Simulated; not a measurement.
# Preparing LiF (Fm-3m) as a host crystal, part 2 of 2

Aim: the runs on the perfect crystal LiF (Fm-3m) that a defect calculation needs first.

Plane-wave PAW DFT, LDA; relaxation of the host's cell and atoms (the session's first sound run).

So far. Step 3 (Dielectric tensors of the host): The electronic dielectric tensor is isotropic, 2.11. The static dielectric tensor is isotropic, 7.43.

The structure was built from a prototype and need not be the compound's stable phase.

## Step 4: Primitive cell on a dense mesh

A dense mesh gives the host's converged energy, against which the supercell's sampling is tested.

This step: plane-wave PAW DFT, LDA; single point of the host's primitive cell on a dense mesh.

The input, dense/input.yaml:

```yaml
crystal:
  lattice:
    - [0.0, 1.9544421189, 1.9544421189]
    - [1.9544421189, 0.0, 1.9544421189]
    - [1.9544421189, 1.9544421189, 0.0]
  atoms:
    - { symbol: Li, position: [0.0, 0.0, 0.0] }
    - { symbol: F, position: [0.5, 0.5, 0.5] }
basis:
  ecutwfc: 420
  xc_grid: 2
hamiltonian:
  xc: lda
kpoints:
  mp_grid: { grid: [12, 12, 12] }
scf:
  occupations: { method: fermi_dirac, width: 0.01 }
  max_iter: 80
```

Started as:

```sh
dft run input.yaml --threads 4 --pin off --max-ram 7536MiB --backend cpu --events-out ev --progress --plain --runs-dir out
```

Numbers of over 12 decimals in the logs are rounded to 6 here.

Output:

```text
[...]
Crystal: 2 atoms, lattice volume = 14.931 Å³
Basis set: ecut = 420 eV, 283 PW (Γ), exchange–correlation on 40×40×40 points (8 copies of the dense FFT grid, shifted against one another)
Bands: 9, of which v1, the nominal top of the filled ones, is band 5 counted from 1 (4 counted from 0)
Symmetry: 48 space group operations
[...]
k-points: 72 of 1728
[...]
SCF iter   1: F=—  HF=-998.718435 eV  |F-HF|=—  |Δ(HF+E_count)|=         —  Δρ=2.24e-2  dr2=5.00e-2  ethr=1.77e-3  ⟨swp⟩=5.2  Hψ=4049  notcnv=0
[...]
SCF iter   6: F=-998.696943 eV  HF=-998.696943 eV  |F-HF|=2.98e-10  |Δ(HF+E_count)|=   1.36e-7  Δρ=2.13e-6  dr2=3.93e-10  ethr=1.00e-9  ⟨swp⟩=2.1  Hψ=1301  notcnv=0
SCF 1 converged in 6 iterations: F = -998.696943 eV  dr2 = 3.93e-10
[...]
SCF converged after 6 iterations
Free energy (F): -998.696943 eV
[...]
Internal energy: -998.696943 eV  (E = F + TS)
E sigma→0 (E₀):  -998.696943 eV
Fermi energy:    6.214166 eV
[...]
```

Elapsed: 0.29 s, on 4 threads of Arm Neoverse V1, shared host; peak memory 0.21 GiB.

## Step 5: Self-consistent run

This step: plane-wave PAW DFT, LDA; single point of the defect-free supercell, a test of its k-points.

System of this step: LiF (Fm-3m). The cell holds 64 atoms: 32 Li and 32 F. Cell: a = 7.818 Å, b = 7.818 Å, c = 7.818 Å, α = 90.0°, β = 90.0°, γ = 90.0°.

The input, pristine.sampling/input.yaml:

```yaml
crystal:
  lattice:
    - [7.8177684755, 0.0, 0.0]
    - [0.0, 7.8177684755, 0.0]
    - [0.0, 0.0, 7.8177684755]
  atoms:
    - { symbol: Li, position: [0.0, 0.0, 0.0] }
    - { symbol: Li, position: [0.0, 0.25, 0.25] }
    - { symbol: Li, position: [0.25, 0.0, 0.25] }
    - { symbol: Li, position: [0.25, 0.25, 0.0] }
    - { symbol: F, position: [0.0, 0.0, 0.25] }
    - { symbol: F, position: [0.0, 0.25, 0.0] }
    - { symbol: F, position: [0.25, 0.0, 0.0] }
    - { symbol: F, position: [0.25, 0.25, 0.25] }
    - { symbol: Li, position: [0.0, 0.0, 0.5] }
    - { symbol: Li, position: [0.0, 0.25, 0.75] }
    - { symbol: Li, position: [0.25, 0.0, 0.75] }
    - { symbol: Li, position: [0.25, 0.25, 0.5] }
    - { symbol: F, position: [0.0, 0.0, 0.75] }
    - { symbol: F, position: [0.0, 0.25, 0.5] }
    - { symbol: F, position: [0.25, 0.0, 0.5] }
    - { symbol: F, position: [0.25, 0.25, 0.75] }
    - { symbol: Li, position: [0.0, 0.5, 0.0] }
    - { symbol: Li, position: [0.0, 0.75, 0.25] }
    - { symbol: Li, position: [0.25, 0.5, 0.25] }
    - { symbol: Li, position: [0.25, 0.75, 0.0] }
    - { symbol: F, position: [0.0, 0.5, 0.25] }
    - { symbol: F, position: [0.0, 0.75, 0.0] }
    - { symbol: F, position: [0.25, 0.5, 0.0] }
    - { symbol: F, position: [0.25, 0.75, 0.25] }
    - { symbol: Li, position: [0.0, 0.5, 0.5] }
    - { symbol: Li, position: [0.0, 0.75, 0.75] }
    - { symbol: Li, position: [0.25, 0.5, 0.75] }
    - { symbol: Li, position: [0.25, 0.75, 0.5] }
    - { symbol: F, position: [0.0, 0.5, 0.75] }
    - { symbol: F, position: [0.0, 0.75, 0.5] }
    - { symbol: F, position: [0.25, 0.5, 0.5] }
    - { symbol: F, position: [0.25, 0.75, 0.75] }
    - { symbol: Li, position: [0.5, 0.0, 0.0] }
    - { symbol: Li, position: [0.5, 0.25, 0.25] }
    - { symbol: Li, position: [0.75, 0.0, 0.25] }
    - { symbol: Li, position: [0.75, 0.25, 0.0] }
    - { symbol: F, position: [0.5, 0.0, 0.25] }
    - { symbol: F, position: [0.5, 0.25, 0.0] }
    - { symbol: F, position: [0.75, 0.0, 0.0] }
    - { symbol: F, position: [0.75, 0.25, 0.25] }
    - { symbol: Li, position: [0.5, 0.0, 0.5] }
    - { symbol: Li, position: [0.5, 0.25, 0.75] }
    - { symbol: Li, position: [0.75, 0.0, 0.75] }
    - { symbol: Li, position: [0.75, 0.25, 0.5] }
    - { symbol: F, position: [0.5, 0.0, 0.75] }
    - { symbol: F, position: [0.5, 0.25, 0.5] }
    - { symbol: F, position: [0.75, 0.0, 0.5] }
    - { symbol: F, position: [0.75, 0.25, 0.75] }
    - { symbol: Li, position: [0.5, 0.5, 0.0] }
    - { symbol: Li, position: [0.5, 0.75, 0.25] }
    - { symbol: Li, position: [0.75, 0.5, 0.25] }
    - { symbol: Li, position: [0.75, 0.75, 0.0] }
    - { symbol: F, position: [0.5, 0.5, 0.25] }
    - { symbol: F, position: [0.5, 0.75, 0.0] }
    - { symbol: F, position: [0.75, 0.5, 0.0] }
    - { symbol: F, position: [0.75, 0.75, 0.25] }
    - { symbol: Li, position: [0.5, 0.5, 0.5] }
    - { symbol: Li, position: [0.5, 0.75, 0.75] }
    - { symbol: Li, position: [0.75, 0.5, 0.75] }
    - { symbol: Li, position: [0.75, 0.75, 0.5] }
    - { symbol: F, position: [0.5, 0.5, 0.75] }
    - { symbol: F, position: [0.5, 0.75, 0.5] }
    - { symbol: F, position: [0.75, 0.5, 0.5] }
    - { symbol: F, position: [0.75, 0.75, 0.75] }
basis:
  ecutwfc: 420
  xc_grid: 2
hamiltonian:
  xc: lda
kpoints:
  mp_grid: { grid: [1, 1, 1] }
scf:
  occupations: { method: fermi_dirac, width: 0.01 }
  max_iter: 80
```

Output:

```text
[...]
Crystal: 64 atoms, lattice volume = 477.802 Å³
Basis set: ecut = 420 eV, 9315 PW (Γ), exchange–correlation on 108×108×108 points (8 copies of the dense FFT grid, shifted against one another)
Bands: 224, of which v1, the nominal top of the filled ones, is band 160 counted from 1 (159 counted from 0)
Symmetry: 1536 space group operations
[...]
k-points: 1
[...]
SCF iter   1: F=—  HF=-31958.590242 eV  |F-HF|=—  |Δ(HF+E_count)|=         —  Δρ=2.23e-2  dr2=1.58e0  ethr=1.77e-3  ⟨swp⟩=6.0  Hψ=894  notcnv=0  defer=3
[...]
SCF iter   3: F=—  HF=-31957.952109 eV  |F-HF|=—  |Δ(HF+E_count)|=   3.43e-2  Δρ=2.19e-3  dr2=1.10e-2  ethr=1.15e-5  ⟨swp⟩=2.0  Hψ=330  notcnv=0  defer=21
automatic band count: iteration 3 solves 186 bands in place of 224: the levels show a gap, and the empty bands left out lie too high to hold charge; the band table lists the bands solved (type scf.n_extra_bands for more)
SCF iter   4: F=—  HF=-31957.945993 eV  |F-HF|=—  |Δ(HF+E_count)|=   6.12e-3  Δρ=3.51e-4  dr2=3.25e-4  ethr=3.44e-6  ⟨swp⟩=2.0  Hψ=326  notcnv=0  defer=21
[...]
SCF iter   6: F=-31957.946896 eV  HF=-31957.946896 eV  |F-HF|=2.34e-8  |Δ(HF+E_count)|=   3.50e-8  Δρ=3.71e-6  dr2=2.71e-8  ethr=1.49e-10  ⟨swp⟩=3.0  Hψ=378  notcnv=0
SCF 1 converged in 6 iterations: F = -31957.946896 eV  dr2 = 2.71e-8
[...]
SCF converged after 6 iterations
Free energy (F): -31957.946896 eV
[...]
Internal energy: -31957.946896 eV  (E = F + TS)
E sigma→0 (E₀):  -31957.946896 eV
Fermi energy:    6.212604 eV
[...]
```

Elapsed: 1.6 s, on 4 threads; peak memory 0.52 GiB; 5.8 s of CPU time.

Numbers from this step:

| Property | Result |
| --- | --- |
| energy over dense mesh | 0.005551 eV/atom |

## Step 6: Summary of results

| Quantity | Value |
| --- | --- |
| primitive cell vectors, lengths | 2.764, 2.764, 2.764 Å |
| electronic dielectric constant | 2.11 |
| static dielectric constant | 7.43 |
| gap on the k-mesh of the response run (PBEsol) | 9.75 eV |
| energy an atom at the zone centre alone less that on the dense mesh | 0.006 eV |

What this shows: Step 2: The cell shrank by 7.2 % in volume. The k-mesh can miss the band edges, so this gap is an upper bound at this level. All at zero temperature.

[Logs are printed without paths, hosts, clocks, repeated set-up lines and the standing remarks that a program may print on its own settings, such as how far it seeks lower states.]

[Hosts, paths, dates, database ids (printed as entryN), source tags and the programs' standing remarks are cut or masked in the printed files.]

[Runs of the host that timed out are not shown.]

[For some hosts the program warned that the k-mesh of the response run may be too coarse for force constants and the static dielectric constant; such warnings are not always shown.]
